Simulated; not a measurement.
# Cu3N: convergence and level of theory in optics

Aim: to see which settings the spectrum of Cu3N depends on, and what each costs. The cell comes from an older database entry, whose edges can differ from later determinations, mostly by under a per cent.

Program: an electronic-structure code. Level of theory: DFT, PBE, plane-wave PAW, default files, scalar-relativistic, independent-particle optical response without local fields. Results are calculated unless marked as measured.

The database entry behind the starting cell differs from later determinations by our own check (0.1 to 0.3 % short, probably kX units), so it need not match the best structure at ambient conditions.

**1. The structure**

The structure is cubic, space group Pm-3m (No. 221). Conventional cell: a = 3.807 Å, b = 3.807 Å, c = 3.807 Å, α = 90.00°, β = 90.00°, γ = 90.00°. Cu has 2 N at 1.90 Å nearest. N has 6 Cu at 1.90 Å nearest. Farther neighbours and most contacts between anions are not listed.

Coordinates:

```cif
data_structure
_symmetry_space_group_name_H-M 'Pm-3m'
_symmetry_Int_Tables_number 221
_cell_length_a 3.8070
_cell_length_b 3.8070
_cell_length_c 3.8070
_cell_angle_alpha 90.000
_cell_angle_beta 90.000
_cell_angle_gamma 90.000
_cell_volume 55.18
loop_
_atom_site_label
_atom_site_type_symbol
_atom_site_symmetry_multiplicity
_atom_site_Wyckoff_symbol
_atom_site_fract_x
_atom_site_fract_y
_atom_site_fract_z
_atom_site_occupancy
Cu1 Cu 3 d 0.00000 0.00000 0.50000 1
N1 N 1 a 0.00000 0.00000 0.00000 1
```

**2. Spectrum**

With the density converged, the vertical transitions are summed over the zone.

Contents of input.yaml:

```yaml
crystal:
  lattice:
    - [3.807, 0.0, 0.0]
    - [0.0, 3.807, 0.0]
    - [0.0, 0.0, 3.807]
  atoms:
    - { symbol: Cu, position: [0.0, 0.0, 0.5] }
    - { symbol: Cu, position: [0.0, 0.5, 0.0] }
    - { symbol: Cu, position: [0.5, 0.0, 0.0] }
    - { symbol: "N", position: [0.0, 0.0, 0.0] }
kpoints:
  mp_grid: { grid: [6, 6, 6] }
scf:
  occupations: { method: gaussian, width: 0.02 }
hamiltonian:
  xc: pbe
  pseudopotentials: { kind: paw }
output:
  optics:
    e_range: [0, 20]
    de: 0.05
    sigma: 0.1
    nscf_kmesh: { grid: [8, 8, 8] }
    bands: { spectra_wanted_up_to: 20 }
```

Command:

```bash
dft run input.yaml --threads 4 --pin off --max-ram 8192MiB --backend cpu --events-out ev --progress --plain --runs-dir out
```

Numbers of over 12 decimals in the logs are rounded to 6 here.

The log of the run:

```text
[...]
Crystal: 4 atoms, lattice volume = 55.176 Å³
Basis set: ecut = 420 eV, 1045 PW (Γ)
Bands: 38, of which v1, the nominal top of the filled ones, is band 31 counted from 1 (30 counted from 0)
[...]
Space group: Pm-3m (ITA 221), of the structure as read, at distance tolerance 3.8e-5 Å
k-points: 20 of 216
[...]
preconditioner: auto → Resta (q_TF=auto, 2.782 Å⁻¹)  ε∞=11.0  [insulator: Δε(μ)=0.183 eV  Ē_g=9.728 eV  σ=0.020 eV  W_gap=1.00  n_scr=18 (ndim 8)  ℏωp=30.8 eV  f_vac=0.120  D(μ)=0.00/eV (n_scr^D=0)  ε∞_Penn≈11.0]
[...]
SCF 1 converged in 11 iterations: F = -20258.320119 eV  dr2 = 2.80e-12
[...]
SCF converged after 11 iterations
Free energy (F): -20258.320119 eV
[...]
Fermi energy:    11.364330 eV
[...]
(head of the table of spectra)
# eps_inf(xx yy zz) = 14.661377 14.661377 14.661377
# eps_inf_bands = all
# eps_inf_summed_bands(xx yy zz) = 14.525892 14.525892 14.525892
# eps_inf_completed(xx yy zz) = 14.661377 14.661377 14.661377
# k_sum = mesh_cells
# eps2_relative_error = 0.0013
# eps_inf_relative_error = 0.0037
# f_sum_n_eff(xx yy zz) = 18.721518 18.721518 18.721518 of n_electrons = 62.000000
# f_sum_n_eff_momentum_only(xx yy zz) = 12.608630 12.608630 12.608630
# n_bands = 63
# n_bands_set_by = photon_energy
# valid_up_to_ev = 32.096672
# evaluated_top_ev = 152.800000
# all_electron_strengths = true
# band_completion = completed
# lanczos_steps = 8
# wanted_up_to_ev = 20.000000
# change_inside_cells = 0.0006 (estimated)
```

Wall time 17 s (4 threads of Intel Xeon Platinum 8488C (Sapphire Rapids), shared host); peak memory 1.1 GiB.

Numbers from this step:

```
electronic dielectric constant ε∞, mean over x, y and z (by symmetry where fewer were run)                                                          : 14.66
absorption onset, first axis (α over 10⁴ cm⁻¹, or the direct gap if that lies higher)                                                               : 0.7108 eV
main peak of Im epsilon, first axis                                                                                                                 : 1.404 eV
centre of weight of the strongest loss peak in the window                                                                                           : 15.70 eV
photocurrent from vertical transitions in a film 500 nm thick on a perfect mirror (two passes), AM1.5G, no front reflection, all carriers collected : 59.62 mA/cm²
least direct gap on the mesh                                                                                                                        : 0.6945 eV
bands summed                                                                                                                                        : 63
spectra valid up to                                                                                                                                 : 32.10 eV
program's estimate of the k-sum error in Im epsilon                                                                                                 : 0.13 %
electrons in the f-sum                                                                                                                              : 18.72
```

The Im ε, any direction has structure finer than the step of the table below, so its rows give means over 1 eV, whole bins alone (the curve runs from 0 to 20 eV). Peaks (eV: height): 1.4: 18.7, 3.3: 10.9.

Table of Im ε, any direction by photon energy; means over each step:

```
photon energy (eV)  Im ε, any direction
                 1                 7.50
                 2                 11.1
                 3                 8.70
                 4                 6.57
                 5                 4.73
                 6                 5.07
                 7                 3.92
                 8                 3.12
                 9                 3.62
                10                 2.91
                11                 1.78
                12                 1.66
                13                 1.61
                14                 1.21
                15                0.967
                16                0.653
                17                0.530
                18                0.593
                19                0.673
```

**3. Functional LDA**

Another local or semilocal functional on the same cell shows how much of the result is the choice of functional.

This step: DFT, LDA, plane-wave PAW, default files, scalar-relativistic, independent-particle optical response without local fields.

Changes to input.yaml since step 2:

```diff
@@ -15,3 +15,3 @@
 hamiltonian:
-  xc: pbe
+  xc: lda
   pseudopotentials: { kind: paw }
```

The log of the run:

```text
[...]
Crystal: 4 atoms, lattice volume = 55.176 Å³
Basis set: ecut = 420 eV, 1045 PW (Γ)
Bands: 38, of which v1, the nominal top of the filled ones, is band 31 counted from 1 (30 counted from 0)
[...]
k-points: 20 of 216
[...]
SCF 1 converged in 11 iterations: F = -20039.806465 eV  dr2 = 1.51e-13
[...]
SCF converged after 11 iterations
Free energy (F): -20039.806465 eV
[...]
Fermi energy:    10.937345 eV
[...]
(head of the table of spectra)
# eps_inf(xx yy zz) = 14.509250 14.509250 14.509250
# eps_inf_bands = all
# eps_inf_summed_bands(xx yy zz) = 14.368650 14.368650 14.368650
# eps_inf_completed(xx yy zz) = 14.509250 14.509250 14.509250
# k_sum = mesh_cells
# eps2_relative_error = 0.0013
# eps_inf_relative_error = 0.0037
# f_sum_n_eff(xx yy zz) = 18.454177 18.454177 18.454177 of n_electrons = 62.000000
# f_sum_n_eff_momentum_only(xx yy zz) = 12.480560 12.480560 12.480560
# n_bands = 62
# n_bands_set_by = photon_energy
# valid_up_to_ev = 30.668415
# evaluated_top_ev = 149.550000
# all_electron_strengths = true
# band_completion = completed
# lanczos_steps = 8
# wanted_up_to_ev = 20.000000
# change_inside_cells = 0.0007 (estimated)
```

The job ended after 16 s (4 threads; peak memory 1.1 GiB).

This step gave:

```
electronic dielectric constant ε∞, mean over x, y and z (by symmetry where fewer were run)                                                          : 14.51
absorption onset, first axis (α over 10⁴ cm⁻¹, or the direct gap if that lies higher)                                                               : 0.7172 eV
main peak of Im epsilon, first axis                                                                                                                 : 1.417 eV
photocurrent from vertical transitions in a film 500 nm thick on a perfect mirror (two passes), AM1.5G, no front reflection, all carriers collected : 59.15 mA/cm²
least direct gap on the mesh                                                                                                                        : 0.7059 eV
bands summed                                                                                                                                        : 62
spectra valid up to                                                                                                                                 : 30.67 eV
electrons in the f-sum                                                                                                                              : 18.45
```

The Im ε has structure finer than the step of the table below, so its rows give means over 0.5 eV, whole bins alone (the curve runs from 0 to 20 eV). Peaks (eV: height): base run 1.40: 18.7, 3.30: 10.9; functional LDA 1.40: 18.4, 3.35: 10.9.

The runs together. The Im ε by photon energy; means over each step:

| photon energy (eV) | base run | functional LDA |
| --- | --- | --- |
| 0.5 | 0.240 | 0.206 |
| 1.0 | 6.26 | 5.96 |
| 1.5 | 16.0 | 15.7 |
| 2.0 | 10.6 | 10.6 |
| 2.5 | 7.79 | 7.79 |
| 3.0 | 8.56 | 8.28 |
| 3.5 | 8.77 | 8.93 |
| 4.0 | 6.75 | 6.81 |
| 4.5 | 5.08 | 5.09 |
| 5.0 | 4.75 | 4.66 |
| 5.5 | 4.99 | 4.95 |
| 6.0 | 4.98 | 4.99 |
| 6.5 | 4.76 | 4.83 |
| 7.0 | 3.84 | 3.89 |
| 7.5 | 3.41 | 3.52 |
| 8.0 | 3.02 | 3.05 |
| 8.5 | 3.49 | 3.52 |
| 9.0 | 3.59 | 3.60 |
| 9.5 | 3.33 | 3.39 |
| 10.0 | 2.79 | 2.83 |
| 10.5 | 2.60 | 2.61 |
| 11.0 | 1.64 | 1.64 |
| 11.5 | 1.53 | 1.55 |
| 12.0 | 1.64 | 1.72 |
| 12.5 | 1.89 | 1.90 |
| 13.0 | 1.56 | 1.51 |
| 13.5 | 1.31 | 1.29 |
| 14.0 | 1.18 | 1.20 |
| 14.5 | 1.14 | 1.10 |
| 15.0 | 0.971 | 0.958 |
| 15.5 | 0.859 | 0.851 |
| 16.0 | 0.637 | 0.623 |
| 16.5 | 0.491 | 0.491 |
| 17.0 | 0.516 | 0.522 |
| 17.5 | 0.598 | 0.585 |
| 18.0 | 0.565 | 0.564 |
| 18.5 | 0.677 | 0.686 |
| 19.0 | 0.648 | 0.631 |
| 19.5 | 0.720 | 0.714 |

ε∞ goes from 14.7 to 14.5, the least direct gap goes from 0.694 to 0.706 eV, the onset goes from 0.711 to 0.717 eV and the main peak goes from 1.40 to 1.42 eV, at about the same cost.

**4. Summary of results**

| Property | Result |
| --- | --- |
| electronic dielectric constant ε∞, mean over x, y and z (by symmetry where fewer were run) (independent particles) | 14.7 |
| absorption onset, first axis (α over 10⁴ cm⁻¹, or the direct gap if that lies higher) | 0.711 eV |
| main peak of Im epsilon, first axis | 1.40 eV |
| centre of weight of the strongest loss peak in the window, first axis | 15.7 eV |
| photocurrent from vertical transitions in a film 500 nm thick on a perfect mirror (two passes), AM1.5G, no front reflection, all carriers collected | 59.6 mA/cm² |

What this shows: ε∞ moves in “functional LDA” (-1 %). Absorption passes 10⁴ cm⁻¹ from the direct gap on, 0.69 eV, in the infrared, so it absorbs across the visible. Excitons and phonon-assisted transitions are missing, and so are local fields; PBE gaps are as a rule too small, which pulls the onset down and ε∞ up. In the base run ε includes the program's bounded estimate of what the bands above those summed add.

[Logs are printed without paths, hosts, clocks, repeated set-up lines and the standing remarks that a program may print on its own settings, such as how far it seeks lower states.]

[Hosts, paths, dates, database ids (printed as entryN), source tags and the programs' standing remarks are cut or masked in the printed files.]
